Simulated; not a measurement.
**N_i (6-fold void) (−1) in a 72-atom cell of AlN (P6_3mc)**

How does the lattice of AlN (P6_3mc) respond to N_i (6-fold void) at charge −1, and which states lie at the filling edge? The model is a cell of 72 host atoms with 1 N put in.

Calculated with an electronic-structure code; plane-wave PAW DFT, r2SCAN; relaxation and single points of a defect supercell at fixed charge in a uniform background.

**1. Set-up**

The cell holds 73 atoms: 36 Al and 37 N. Cell: a = 9.320 Å, b = 9.320 Å, c = 9.956 Å, α = 90.0°, β = 90.0°, γ = 120.0°. It derives from AlN (space group P6_3mc). Nearest the centre at fractional (0.768, 0.717, 0.095): N73 at 0.00 Å, N71 at 1.82 Å, Al65 at 1.82 Å, Al62 at 1.82 Å, N60 at 1.82 Å, Al70 at 1.82 Å, N68 at 1.82 Å, N39 at 2.78 Å. The cell carries charge −1.

Coordinates:

```xyz
73
Lattice="9.3196 0.0000 0.0000 -4.6598 8.0710 0.0000 0.0000 0.0000 9.9565" Properties=species:S:1:pos:R:3 pbc="T T T"
Al    1.5533    0.8968    2.4852
Al    0.0000    1.7936    4.9743
N     1.5533    0.8968    4.3848
N     0.0000    1.7936    1.8957
Al    1.5533    0.8968    7.4634
Al    0.0000    1.7936    9.9525
N     1.5533    0.8968    9.3631
N     0.0000    1.7936    6.8739
Al    0.0000    3.5871    2.4852
Al   -1.5533    4.4839    4.9743
N     0.0000    3.5871    4.3848
N    -1.5533    4.4839    1.8957
Al    0.0000    3.5871    7.4634
Al   -1.5533    4.4839    9.9525
N     0.0000    3.5871    9.3631
N    -1.5533    4.4839    6.8739
Al   -1.5533    6.2774    2.4852
Al   -3.1065    7.1742    4.9743
N    -1.5533    6.2774    4.3848
N    -3.1065    7.1742    1.8957
Al   -1.5533    6.2774    7.4634
Al   -3.1065    7.1742    9.9525
N    -1.5533    6.2774    9.3631
N    -3.1065    7.1742    6.8739
Al    4.6598    0.8968    2.4852
Al    3.1065    1.7936    4.9743
N     4.6598    0.8968    4.3848
N     3.1065    1.7936    1.8957
Al    4.6598    0.8968    7.4634
Al    3.1065    1.7936    9.9525
N     4.6598    0.8968    9.3631
N     3.1065    1.7936    6.8739
Al    3.1065    3.5871    2.4852
Al    1.5533    4.4839    4.9743
N     3.1065    3.5871    4.3848
N     1.5533    4.4839    1.8957
Al    3.1065    3.5871    7.4634
Al    1.5533    4.4839    9.9525
N     3.1065    3.5871    9.3631
N     1.5533    4.4839    6.8739
Al    1.5533    6.2774    2.4852
Al    0.0000    7.1742    4.9743
N     1.5533    6.2774    4.3848
N     0.0000    7.1742    1.8957
Al    1.5533    6.2774    7.4634
Al    0.0000    7.1742    9.9525
N     1.5533    6.2774    9.3631
N     0.0000    7.1742    6.8739
Al    7.7663    0.8968    2.4852
Al    6.2130    1.7936    4.9743
N     7.7663    0.8968    4.3848
N     6.2130    1.7936    1.8957
Al    7.7663    0.8968    7.4634
Al    6.2130    1.7936    9.9525
N     7.7663    0.8968    9.3631
N     6.2130    1.7936    6.8739
Al    6.2130    3.5871    2.4852
Al    4.6598    4.4839    4.9743
N     6.2130    3.5871    4.3848
N     4.6598    4.4839    1.8957
Al    6.2130    3.5871    7.4634
Al    4.6598    4.4839    9.9525
N     6.2130    3.5871    9.3631
N     4.6598    4.4839    6.8739
Al    4.6598    6.2774    2.4852
Al    3.1065    7.1742    4.9743
N     4.6598    6.2774    4.3848
N     3.1065    7.1742    1.8957
Al    4.6598    6.2774    7.4634
Al    3.1065    7.1742    9.9525
N     4.6598    6.2774    9.3631
N     3.1065    7.1742    6.8739
N     3.8169    5.7908    0.9459
```

Screening for the image-charge correction: ε∞ = (4.49, 4.49, 4.72), ε0 = (8.15, 8.15, 9.65), computed on the host (DFPT, PBEsol, on the r2SCAN cell), and a cell off the functional's own equilibrium shifts the ionic part.

The cell's shortest repeat is 9.3 Å.

The run is spin-polarised, with the moment locked to 2 μB.

**2. Geometry, r2SCAN**

Each atom starts 0.05 Å or so off its site in a random direction: a symmetric start keeps its symmetry, and would miss off-centre moves and Jahn–Teller distortions. Forces are taken at one point at (¼, ¼, ¼). The cell holds 1 electron more than the neutral one, with a uniform background that keeps it neutral on the whole. The moment is locked at 2 μB to get this spin state; other moments, where tried, are runs of their own.

qm1_M2.relax/input.yaml reads:

```yaml
crystal:
  lattice:
    - [3.10652185, 3.0e-08, 0.0]
    - [-1.55326095, 2.69032682, 0.0]
    - [0.0, 0.0, 4.97823886]
  atoms:
    - { symbol: Al, position: [0.66666667, 0.33333333, 0.49920333] }
    - { symbol: Al, position: [0.33333333, 0.66666667, 0.99920333] }
    - { symbol: "N", position: [0.66666667, 0.33333333, 0.88079667] }
    - { symbol: "N", position: [0.33333333, 0.66666667, 0.38079667] }
  supercell: [3, 3, 2]
  defects:
    - { interstitial: { symbol: "N", position: [0.768304, 0.717485, 0.095] } }
total_charge: -1
basis:
  ecutwfc: 500
  xc_grid: 2
hamiltonian:
  xc: r2scan
  pseudopotentials: { kind: paw, paw: { folder: soft_1 } }
kpoints:
  mp_grid: { grid: [1, 1, 1], shift: [0.25, 0.25, 0.25] }
magnetization:
  spin_polarized: true
  initial_magnetization: 2
  spin_locking: { lock_magnetization: hard }
scf:
  occupations: { method: fixed }
  max_iter: 80
output:
  forces: true
  charged_corrections: { epsilon: [4.49, 4.49, 4.72], static_epsilon: [8.15, 8.15, 9.65] }
relax:
  f_tol: 0.02
  max_steps: 80
  random_displacement: { amplitude: 0.05, seed: 4081 }
checkpoint:
  write: "../qm1_M2.relax.run"
  compress: false
  write_wavefunctions: true
  write_every: 100000
```

Run with:

```
dft run input.yaml --threads 4 --pin off --max-ram 15073MiB --backend cpu --events-out ev --progress --plain --runs-dir out
```

Numbers of over 12 decimals in the logs are rounded to 6 here.

The log of the run:

```text
[... repeated set-up lines and file paths are left out, and long positions are rounded to six places ...]
Warning: This run holds its total moment fixed (magnetization.spin_locking.lock_magnetization: hard) and mixes its density by anderson or broyden (scf.mixing.algorithm, typed or taken by auto). [...]
Engine: dft, aarch64-unknown-linux-gnu
Pseudopotentials: kind: paw
Pseudopotential: Al, paw, valence charge 3, recommended cutoff 500 eV (meta_gga), soft_1/Al.paw
Pseudopotential: N, paw, valence charge 5, recommended cutoff 500 eV (meta_gga), soft_1/N.paw
Functional definition: r2SCAN
  parameter k0 = 0.174
  parameter k1 = 0.065
  parameter a1 = 4.9479
  exchange = r2scan_x(k0 = k0, k1 = k1, a1 = a1)
  correlation = r2scan_c
Crystal: 73 atoms, lattice volume = 748.907 Å³
Basis set: ecut = 500 eV, 18913 PW (Γ), exchange–correlation on 144×144×150 points (8 copies of the dense FFT grid, shifted against one another)
Bands: 221, of which v1, the nominal top of the filled ones, is band 147 counted from 1 (146 counted from 0)
Symmetry: 1 space group operations
k-points: 1
Non-local potential: Al, projectors of the file, l = 0: 2, l = 1: 2, l = 2: 1
Non-local potential: N, projectors of the file, l = 0: 2, l = 1: 2, l = 2: 1
PAW form: soft (Blöchl's): semilocal exchange-correlation on the pseudo side does not see the compensation charge
PAW frozen core: Al, regenerated for the run's functional (the file was generated under x = pbe(κ = 0.804, μ = 0.219515), c = pbe(β = 0.066725))
PAW frozen core: N, regenerated for the run's functional (the file was generated under x = pbe(κ = 0.804, μ = 0.219515), c = pbe(β = 0.066725))
PAW one-centre angular grid: Al, 302 points (default); XC on 160 Gauss nodes
PAW one-centre angular grid: N, 302 points (default); XC on 160 Gauss nodes
Initial density: superposition of atomic densities (chi_scale 0.1, normalization cell, long waves kept (reshape's long-wave potential 0.20 eV rms))
Starting moments: Σ|m| = 2 μB on 73 of 73 sites
Initial wavefunctions: pseudopotential atomic-orbital guess
Functional: x = r2scan, c = r2scan; τ floored in thin density (d = 2e-4 eV/Å³)
SCF iter   1: F=—  HF=-33822.180929 eV  |F-HF|=—  |Δ(HF+E_count)|=         —  Δρ=6.79e-2 (↑6.79e-2 ↓6.66e-2)  dr2=1.61e2  dr2_τ=4.97e0  dr2_m=1.09e0  M=2.000 μB ∫|m|=2.022 μB  β_m=1.20  ethr=3.10e-3  ⟨swp⟩=6.0  Hψ=1510  notcnv=0  defer=138
preconditioner: auto → Resta (q_TF=auto, 2.335 Å⁻¹)  ε∞=3.3  [insulator: Δε(μ)=1.794 eV  Ē_g=15.257 eV  n_scr=156 (ndim 8)  ℏωp=23.3 eV  f_vac=0.000  ε∞_Penn≈3.3]
spin=Collinear: Resta preconditioning applied to the charge; magnetization (m = ρ↑ − ρ↓) channel mixes plain (no charge-response kernel on spin).
SCF iter   2: F=—  HF=-33791.744678 eV  |F-HF|=—  |Δ(HF+E_count)|=    3.04e1  Δρ=3.47e-2 (↑3.47e-2 ↓3.47e-2)  dr2=4.39e1  dr2_τ=3.60e-1  dr2_m=1.15e-2  M=2.000 μB ∫|m|=2.131 μB  β_m=1.20  ethr=3.10e-3  ⟨swp⟩=3.0  Hψ=767  notcnv=0  defer=144  κ⁻¹=1.0e0(r=1)
SCF iter   3: F=—  HF=-33787.958024 eV  |F-HF|=—  |Δ(HF+E_count)|=    3.79e0  Δρ=1.76e-2 (↑1.76e-2 ↓1.75e-2)  dr2=5.78e0  dr2_τ=6.26e-2  dr2_m=8.67e-3  M=2.000 μB ∫|m|=2.151 μB  β_m=1.20  ethr=3.10e-3  ⟨swp⟩=2.5  Hψ=773  notcnv=0  defer=136  κ⁻¹=6.6e-2(r=2)
SCF iter   4: F=—  HF=-33788.651385 eV  |F-HF|=—  |Δ(HF+E_count)|=   6.93e-1  Δρ=1.17e-2 (↑1.17e-2 ↓1.17e-2)  dr2=2.06e0  dr2_τ=3.00e-2  dr2_m=1.18e-3  M=2.000 μB ∫|m|=2.140 μB  β_m=1.20  ethr=1.97e-3  ⟨swp⟩=2.0  Hψ=314  notcnv=0  defer=143  κ⁻¹=6.4e-3(r=3)
SCF iter   5: F=—  HF=-33788.828089 eV  |F-HF|=—  |Δ(HF+E_count)|=   1.77e-1  Δρ=1.66e-3 (↑1.58e-3 ↓1.66e-3)  dr2=3.65e-2  dr2_τ=1.26e-3  dr2_m=3.59e-3  M=2.000 μB ∫|m|=2.124 μB  β_m=1.20  ethr=7.01e-4  ⟨swp⟩=2.0  Hψ=427  notcnv=0  defer=140  κ⁻¹=3.9e-4(r=4)
SCF iter   6: F=—  HF=-33788.838388 eV  |F-HF|=—  |Δ(HF+E_count)|=   1.03e-2  Δρ=9.22e-4 (↑9.22e-4 ↓9.12e-4)  dr2=1.26e-2  dr2_τ=2.58e-4  dr2_m=1.01e-4  M=2.000 μB ∫|m|=2.129 μB  β_m=1.20  ethr=1.24e-5  ⟨swp⟩=2.0  Hψ=681  notcnv=0  defer=144  κ⁻¹=1.0e-4(r=5)
SCF iter   7: F=—  HF=-33788.839877 eV  |F-HF|=—  |Δ(HF+E_count)|=   1.49e-3  Δρ=4.92e-4 (↑4.77e-4 ↓4.92e-4)  dr2=3.45e-3  dr2_τ=6.41e-5  dr2_m=3.75e-5  M=2.000 μB ∫|m|=2.130 μB  β_m=1.20  ethr=4.28e-6  ⟨swp⟩=2.0  Hψ=607  notcnv=0  defer=144  κ⁻¹=1.8e-5(r=6)
SCF iter   8: F=—  HF=-33788.840124 eV  |F-HF|=—  |Δ(HF+E_count)|=   2.47e-4  Δρ=1.54e-4 (↑1.54e-4 ↓1.46e-4)  dr2=4.64e-4  dr2_τ=8.29e-6  dr2_m=7.57e-6  M=2.000 μB ∫|m|=2.128 μB  β_m=1.20  ethr=1.17e-6  ⟨swp⟩=2.5  Hψ=674  notcnv=0  defer=144  κ⁻¹=3.4e-6(r=7)
SCF iter   9: F=—  HF=-33788.840268 eV  |F-HF|=—  |Δ(HF+E_count)|=   1.45e-4  Δρ=5.43e-5 (↑5.43e-5 ↓5.41e-5)  dr2=7.25e-5  dr2_τ=1.13e-6  dr2_m=6.43e-7  M=2.000 μB ∫|m|=2.128 μB  β_m=1.20  ethr=1.58e-7  ⟨swp⟩=2.0  Hψ=603  notcnv=0  defer=144  κ⁻¹=4.5e-7(r=8)
SCF iter  10: F=—  HF=-33788.840257 eV  |F-HF|=—  |Δ(HF+E_count)|=   1.08e-5  Δρ=3.04e-5 (↑3.04e-5 ↓2.97e-5)  dr2=1.68e-5  dr2_τ=3.37e-7  dr2_m=1.57e-7  M=2.000 μB ∫|m|=2.128 μB  β_m=1.20  ethr=2.47e-8  ⟨swp⟩=2.5  Hψ=603  notcnv=0  defer=144  κ⁻¹=4.0e-7(r=8)
SCF iter  11: F=-33788.840251 eV  HF=-33788.840251 eV  |F-HF|=6.03e-7  |Δ(HF+E_count)|=   6.30e-6  Δρ=1.29e-5 (↑1.25e-5 ↓1.29e-5)  dr2=2.03e-6  dr2_τ=7.26e-8  dr2_m=3.41e-8  M=2.000 μB ∫|m|=2.128 μB  ethr=3.40e-9  ⟨swp⟩=3.0  Hψ=1038  notcnv=0
SCF 1 converged in 11 iterations: F = -33788.840251 eV  dr2 = 2.03e-6
  greatest PAW one-centre occupation: 0.882 electrons in one spin orbital (limit 2), on the N atom at site 72 (counted from 0), in its partial waves of l = 0
relax step   1: F+E_penalty+E_count = -33788.84025058 eV  Δ(F+E_penalty+E_count) = +0.000e0 eV  max|allowed force component| = 7.038e0 eV/Å  Δτ_max = 0.0000 Å  (11 SCF iters, dr2 threshold 1.00e-5 eV, accepted)
[... the SCF cycles and remarks between the steps are left out from here to the last step ...]
relax step   2: F+E_penalty+E_count = -33792.99467058 eV  Δ(F+E_penalty+E_count) = -4.154e0 eV  max|allowed force component| = 3.672e0 eV/Å  Δτ_max = 0.1554 Å  (8 SCF iters, dr2 threshold 1.00e-4 eV, accepted)
relax step   3: F+E_penalty+E_count = -33794.24095368 eV  Δ(F+E_penalty+E_count) = -1.246e0 eV  max|allowed force component| = 7.207e-1 eV/Å  Δτ_max = 0.1747 Å  (7 SCF iters, dr2 threshold 1.00e-4 eV, accepted)
relax step   4: F+E_penalty+E_count = -33794.40331352 eV  Δ(F+E_penalty+E_count) = -1.624e-1 eV  max|allowed force component| = 3.732e-1 eV/Å  Δτ_max = 0.2000 Å  (8 SCF iters, dr2 threshold 3.25e-5 eV, accepted)
[...]
SCF iter   3: F=—  HF=-33794.562712 eV  |F-HF|=—  |Δ(HF+E_count)|=   4.71e-5  Δρ=1.12e-4 (↑1.04e-4 ↓1.12e-4)  dr2=1.97e-4  dr2_τ=1.51e-6  dr2_m=1.64e-6  M=2.000 μB ∫|m|=2.216 μB  β_m=1.20  ethr=1.48e-7  ⟨swp⟩=2.0  Hψ=604  notcnv=0  defer=134  κ⁻¹=4.5e-2(r=2)
SCF iter   4: F=—  HF=-33794.562715 eV  |F-HF|=—  |Δ(HF+E_count)|=   3.85e-6  Δρ=5.60e-5 (↑5.60e-5 ↓5.09e-5)  dr2=4.37e-5  dr2_τ=4.55e-7  dr2_m=5.75e-7  M=2.000 μB ∫|m|=2.216 μB  β_m=1.20  ethr=6.71e-8  ⟨swp⟩=2.0  Hψ=604  notcnv=0  defer=134  κ⁻¹=9.6e-3(r=3)
SCF iter   5: F=—  HF=-33794.562219 eV  |F-HF|=—  |Δ(HF+E_count)|=   4.96e-4  Δρ=2.10e-5 (↑2.10e-5 ↓1.86e-5)  dr2=6.00e-6  dr2_τ=6.55e-8  dr2_m=1.70e-7  M=2.000 μB ∫|m|=2.217 μB  β_m=1.20  ethr=1.48e-8  ⟨swp⟩=2.0  Hψ=567  notcnv=0  defer=134  κ⁻¹=2.2e-3(r=4)
SCF iter   6: F=—  HF=-33794.562220 eV  |F-HF|=—  |Δ(HF+E_count)|=   1.16e-6  Δρ=8.94e-6 (↑7.10e-6 ↓8.94e-6)  dr2=9.22e-7  dr2_τ=1.47e-8  dr2_m=5.94e-8  M=2.000 μB ∫|m|=2.217 μB  β_m=1.20  ethr=2.04e-9  ⟨swp⟩=2.0  Hψ=601  notcnv=0  defer=134  κ⁻¹=5.2e-4(r=5)
SCF iter   7: F=—  HF=-33794.562221 eV  |F-HF|=—  |Δ(HF+E_count)|=   3.91e-7  Δρ=4.55e-6 (↑4.11e-6 ↓4.55e-6)  dr2=2.75e-7  dr2_τ=3.62e-9  dr2_m=3.37e-9  M=2.000 μB ∫|m|=2.217 μB  β_m=1.20  ethr=3.14e-10  ⟨swp⟩=2.0  Hψ=602  notcnv=0  defer=134  κ⁻¹=5.0e-5(r=6)
SCF iter   8: F=-33794.562221 eV  HF=-33794.562221 eV  |F-HF|=3.13e-8  |Δ(HF+E_count)|=   9.42e-8  Δρ=1.87e-6 (↑1.87e-6 ↓1.83e-6)  dr2=4.24e-8  dr2_τ=9.61e-10  dr2_m=8.82e-10  M=2.000 μB ∫|m|=2.217 μB  ethr=3.40e-11  ⟨swp⟩=3.5  Hψ=1039  notcnv=0
SCF 27 converged in 8 iterations: F = -33794.562221 eV  dr2 = 4.24e-8
relax step  27: F+E_penalty+E_count = -33794.56222095 eV  Δ(F+E_penalty+E_count) = -4.219e-4 eV  max|allowed force component| = 9.282e-3 eV/Å  Δτ_max = 0.0103 Å  (8 SCF iters, accepted)
NSCF: frozen V_eff on 1 k-points
the band table was solved once a step of the walk had ended and its energy, with any forces and stress, was formed, with the checks that follow a solve (2400 applications of the Hamiltonian). They found nothing against the state; [...]
iter 1 solved again at ethr=1.44e-11 eV; its pass at ethr=3.10e-3 eV (dr2=4.24e-8 eV) is discarded
SCF iter   1: F=—  HF=-33794.562221 eV  |F-HF|=—  |Δ(HF+E_count)|=         —  Δρ=1.87e-6 (↑1.87e-6 ↓1.83e-6)  dr2=4.24e-8  dr2_τ=9.60e-10  dr2_m=8.81e-10  M=2.000 μB ∫|m|=2.217 μB  β_m=1.20  ethr=1.44e-11  ⟨swp⟩=1.0  Hψ=1234  notcnv=0
SCF iter   2: F=-33794.562221 eV  HF=-33794.562221 eV  |F-HF|=1.72e-8  |Δ(HF+E_count)|=   1.77e-8  Δρ=1.34e-6 (↑1.34e-6 ↓1.32e-6)  dr2=2.38e-8  dr2_τ=3.47e-10  dr2_m=6.11e-11  M=2.000 μB ∫|m|=2.217 μB  ethr=1.44e-11  ⟨swp⟩=3.0  Hψ=746  notcnv=0
SCF 28 converged in 2 iterations: F = -33794.562221 eV  dr2 = 2.38e-8
NSCF: frozen V_eff on 1 k-points
the band table was solved once a step of the walk had ended and its energy, with any forces and stress, was formed, with the checks that follow a solve (1575 applications of the Hamiltonian). They found nothing against the state; [...]
SCF converged after 2 iterations
Stability not checked: this state was not tested for a lower state beside it, because the mixer in use, unlike msr1, does not test its closes by its own steps (another_mixer; see scf.mixing.algorithm and scf.lower_state_search)
Magnetization: 2.0000 μB (148.0000 up, 146.0000 down)
Absolute magnetization: 2.2201 μB (∫|ρ↑−ρ↓|, with the PAW one-centre terms)
Spin contamination: 0.0121 ħ² per cell (⟨S²⟩ above its minimum at these occupations)
Per-site moments (μB) at R_I (Å): [(2.8669863856745878e-5, 0.775542), (0.000246882, 0.775598), (0.000701642, 0.779319), [... 70 left out ...]
Free energy (F): -33794.562221 eV
Harris-Foulkes:  -33794.562221 eV  (|F-HF|=1.72e-8)
Internal energy: -33794.562221 eV  (E = F + TS)
E sigma→0 (E₀):  -33794.562221 eV
Fermi energy:    8.552094 (↑ 8.241162, ↓ 8.552094) eV
--- Per-component energies (eV) ---
  E_band       = 453.713635
  E_kinetic    = 5838.431196
  E_local      = -7793.035170  (includes V_loc(G=0)·N_el)
  E_nonlocal   = 1611.734564
  E_hartree    = 2910.688571
  E_xc         = -3539.804595
  E_vxc        = -4347.452990  (∫ρ·V_xc dr)
  E_paw        = -21911.599860  (= ΣΔE_a)
  E_vpaw       = -909.684003  (= ΣTr[D̂ρ^β])
  E_aug_tail   = 0.000417  (compensation charges beyond the density's cutoff)
  E_vtau       = 232.342509  (kinetic-family band-sum trace: ∫τ·v_τ [+ j·A + Jᵃ·Aᵃ] dr)
  E_ewald      = -10907.719556
  E_core_change = -3.257789  (= ΣΔE_core)
  E_smearing   = -0.000000  (= −TS)
  E_closure    = -0.000000  (closes the sum)
  E_deformation_potential = -17.387819  (in the stress; not in F)
  Σ components = -33794.562221   (vs F -33794.562221, Δ=0.00e0)
--- Forces (eV/Å), atoms counted from 1 ---
  atom   1  Al    -0.00235813     0.00154565     0.00200680
  atom   2  Al     0.00045509     0.00058083     0.00060951
  [... 30 atoms left out ...]
  atom  33  Al     0.00173852     0.00267671     0.00159055
  [... 5 atoms left out ...]
  atom  39  N      0.00067158     0.00571644     0.00301894
  [... 7 atoms left out ...]
  atom  47  N     -0.00735915     0.00509932    -0.00848862
  [... 12 atoms left out ...]
  atom  60  N     -0.00311916     0.00214770     0.00076487
  [... 1 atom left out ...]
  atom  62  Al    -0.00566501    -0.00023494    -0.00020836
  [... 2 atoms left out ...]
  atom  65  Al    -0.00023612    -0.00361683     0.00030759
  [... 2 atoms left out ...]
  atom  68  N      0.00202496     0.00083355     0.00264780
  [... 1 atom left out ...]
  atom  70  Al     0.00275873    -0.00371618    -0.00150555
  atom  71  N     -0.00180463    -0.00176986     0.00000153
  [... 1 atom left out ...]
  atom  73  N      0.00905765    -0.00570789    -0.00500278
  max |Σ_I F_I| component: 5.84e-2 eV/Å
--- Charged-cell corrections in eV (Makov–Payne, q = -1.000 e, ε = [8.150, 8.150, 9.650]) ---
  F (periodic)     = -33794.562221  (uncorrected; the corrections below are reported, never added to it)
  E_corr1          = +0.262777  (monopole, q²α_M/2ε̄L, of the cell on which ε is isotropic)
  F Makov-Payne    = -33794.299443  (F + E_corr1; no measured alignment; for a localised charge, not one spread in a band: unchecked)
  no potential alignment in this run, which stands beside a crystal: run the host's input off dft write-host-input, and read the two finished runs by dft place-levels (neither reads a slab, a wire or a sheet, whose cell leaves a vacuum)
--- Band table (eV) ---
  k-point 0 ↑: bands = ["-9.2923", "-8.6399", "-8.3966", "-8.3046", [... 213 left out ...] "18.0389", "18.1255", "18.5812", "18.6200"]
  k-point 0 ↓: bands = ["-8.7483", "-8.4563", "-8.3875", "-8.2668", [... 213 left out ...] "18.0769", "18.1743", "18.6002", "18.6384"]
--- Relaxed structure (27 steps of the walk, 18 accepted, 0 SCFs on fresh bases) ---
  F+E_penalty+E_count = -33794.56222095 eV   max|allowed force component| = 9.282e-3 eV/Å
  atoms:
    - { symbol: Al, position: [0.223912, 0.111214, 0.249009] }
    - { symbol: Al, position: [0.112908, 0.222084, 0.502564] }
    [... 30 atoms left out ...]
    - { symbol: Al, position: [0.562658, 0.447603, 0.249246] }
    [... 5 atoms left out ...]
    - { symbol: N, position: [0.550818, 0.435870, 0.931798] }
    [... 7 atoms left out ...]
    - { symbol: N, position: [0.545817, 0.788988, 0.926055] }
    [... 12 atoms left out ...]
    - { symbol: N, position: [0.791068, 0.544272, 0.207563] }
    [... 1 atom left out ...]
    - { symbol: Al, position: [0.777120, 0.557873, 1.008996] }
    [... 2 atoms left out ...]
    - { symbol: Al, position: [0.887629, 0.772547, 0.249363] }
    [... 2 atoms left out ...]
    - { symbol: N, position: [0.783972, 0.897096, 0.200208] }
    [... 1 atom left out ...]
    - { symbol: Al, position: [0.767585, 0.880509, 0.998349] }
    - { symbol: N, position: [0.899062, 0.784102, 0.931869] }
    [... 1 atom left out ...]
    - { symbol: N, position: [0.669448, 0.665282, 0.073793] }
```

It took 12 min on 4 threads of Arm Neoverse V1, shared host; peak memory 2.7 GiB; 48 min of CPU time.

Relaxation path (22 of 27):

| step | energy less that of the first step (eV) | largest force component (eV/Å) |
| --- | --- | --- |
| 1 | 0.0000 | 7.0382 |
| 2 | -4.1544 | 3.6715 |
| 3 | -5.4007 | 0.7207 |
| 5 | -5.5688 | 0.6376 |
| 6 | -5.6066 | 0.1311 |
| 7 | -5.6150 | 0.4333 |
| 8 | -5.6411 | 0.1999 |
| 10 | -5.6074 | 0.6123 |
| 11 | -5.6632 | 0.1012 |
| 12 | -5.6352 | 0.4978 |
| 13 | -5.6783 | 0.1121 |
| 15 | -5.6973 | 0.1856 |
| 16 | -5.6821 | 0.4420 |
| 17 | -5.7146 | 0.0811 |
| 18 | -5.7177 | 0.1528 |
| 20 | -5.7176 | 0.1734 |
| 21 | -5.7177 | 0.1529 |
| 22 | -5.7175 | 0.1747 |
| 23 | -5.7208 | 0.0649 |
| 25 | -5.7215 | 0.0266 |
| 26 | -5.7214 | 0.0633 |
| 27 | -5.7220 | 0.0093 |

Relaxation steps 9, 10, 12, 16, 19, 20, 22, 24 and 1 more were tried and not accepted.

The atoms that moved most (Å, from the sites as typed, ahead of the random displacement, the mean shift of all atoms taken out):

| atom | dx | dy | dz | length |
| --- | --- | --- | --- | --- |
| N73 | -0.679 | -0.418 | -0.212 | 0.826 |
| N60 | 0.175 | -0.088 | 0.170 | 0.260 |
| N47 | -0.144 | 0.094 | -0.143 | 0.224 |
| Al57 | 0.109 | -0.051 | 0.078 | 0.144 |
| N68 | 0.018 | 0.069 | 0.097 | 0.121 |
| N71 | 0.064 | 0.054 | -0.086 | 0.120 |
| N36 | -0.042 | -0.033 | 0.097 | 0.111 |
| N39 | -0.006 | -0.066 | -0.086 | 0.109 |

The largest force component ends at 0.0093 eV/Å, within the tolerance of 0.02 eV/Å. The energy fell by 5.72 eV, counted from the randomly displaced start.

Neighbours of N73 at the end:

| atom | distance (Å) |
| --- | --- |
| Al62 | 1.852 |
| Al38 | 1.894 |
| Al70 | 1.895 |
| N36 | 2.253 |
| N68 | 2.255 |
| N39 | 2.330 |
| N71 | 2.331 |
| N60 | 2.368 |

(Continued in part 2 of 2.)

[Logs are printed without paths, hosts, clocks, repeated set-up lines and the standing remarks that a program may print on its own settings, such as how far it seeks lower states.]

[Hosts, paths, dates, database ids (printed as entryN), source tags and the programs' standing remarks are cut or masked in the printed files.]

[A defect's name tells the site on which it was built; relaxed atoms can leave that site.]

[For some hosts the program warned that the k-mesh of the response run may be too coarse for force constants and the static dielectric constant; such warnings are not shown here.]
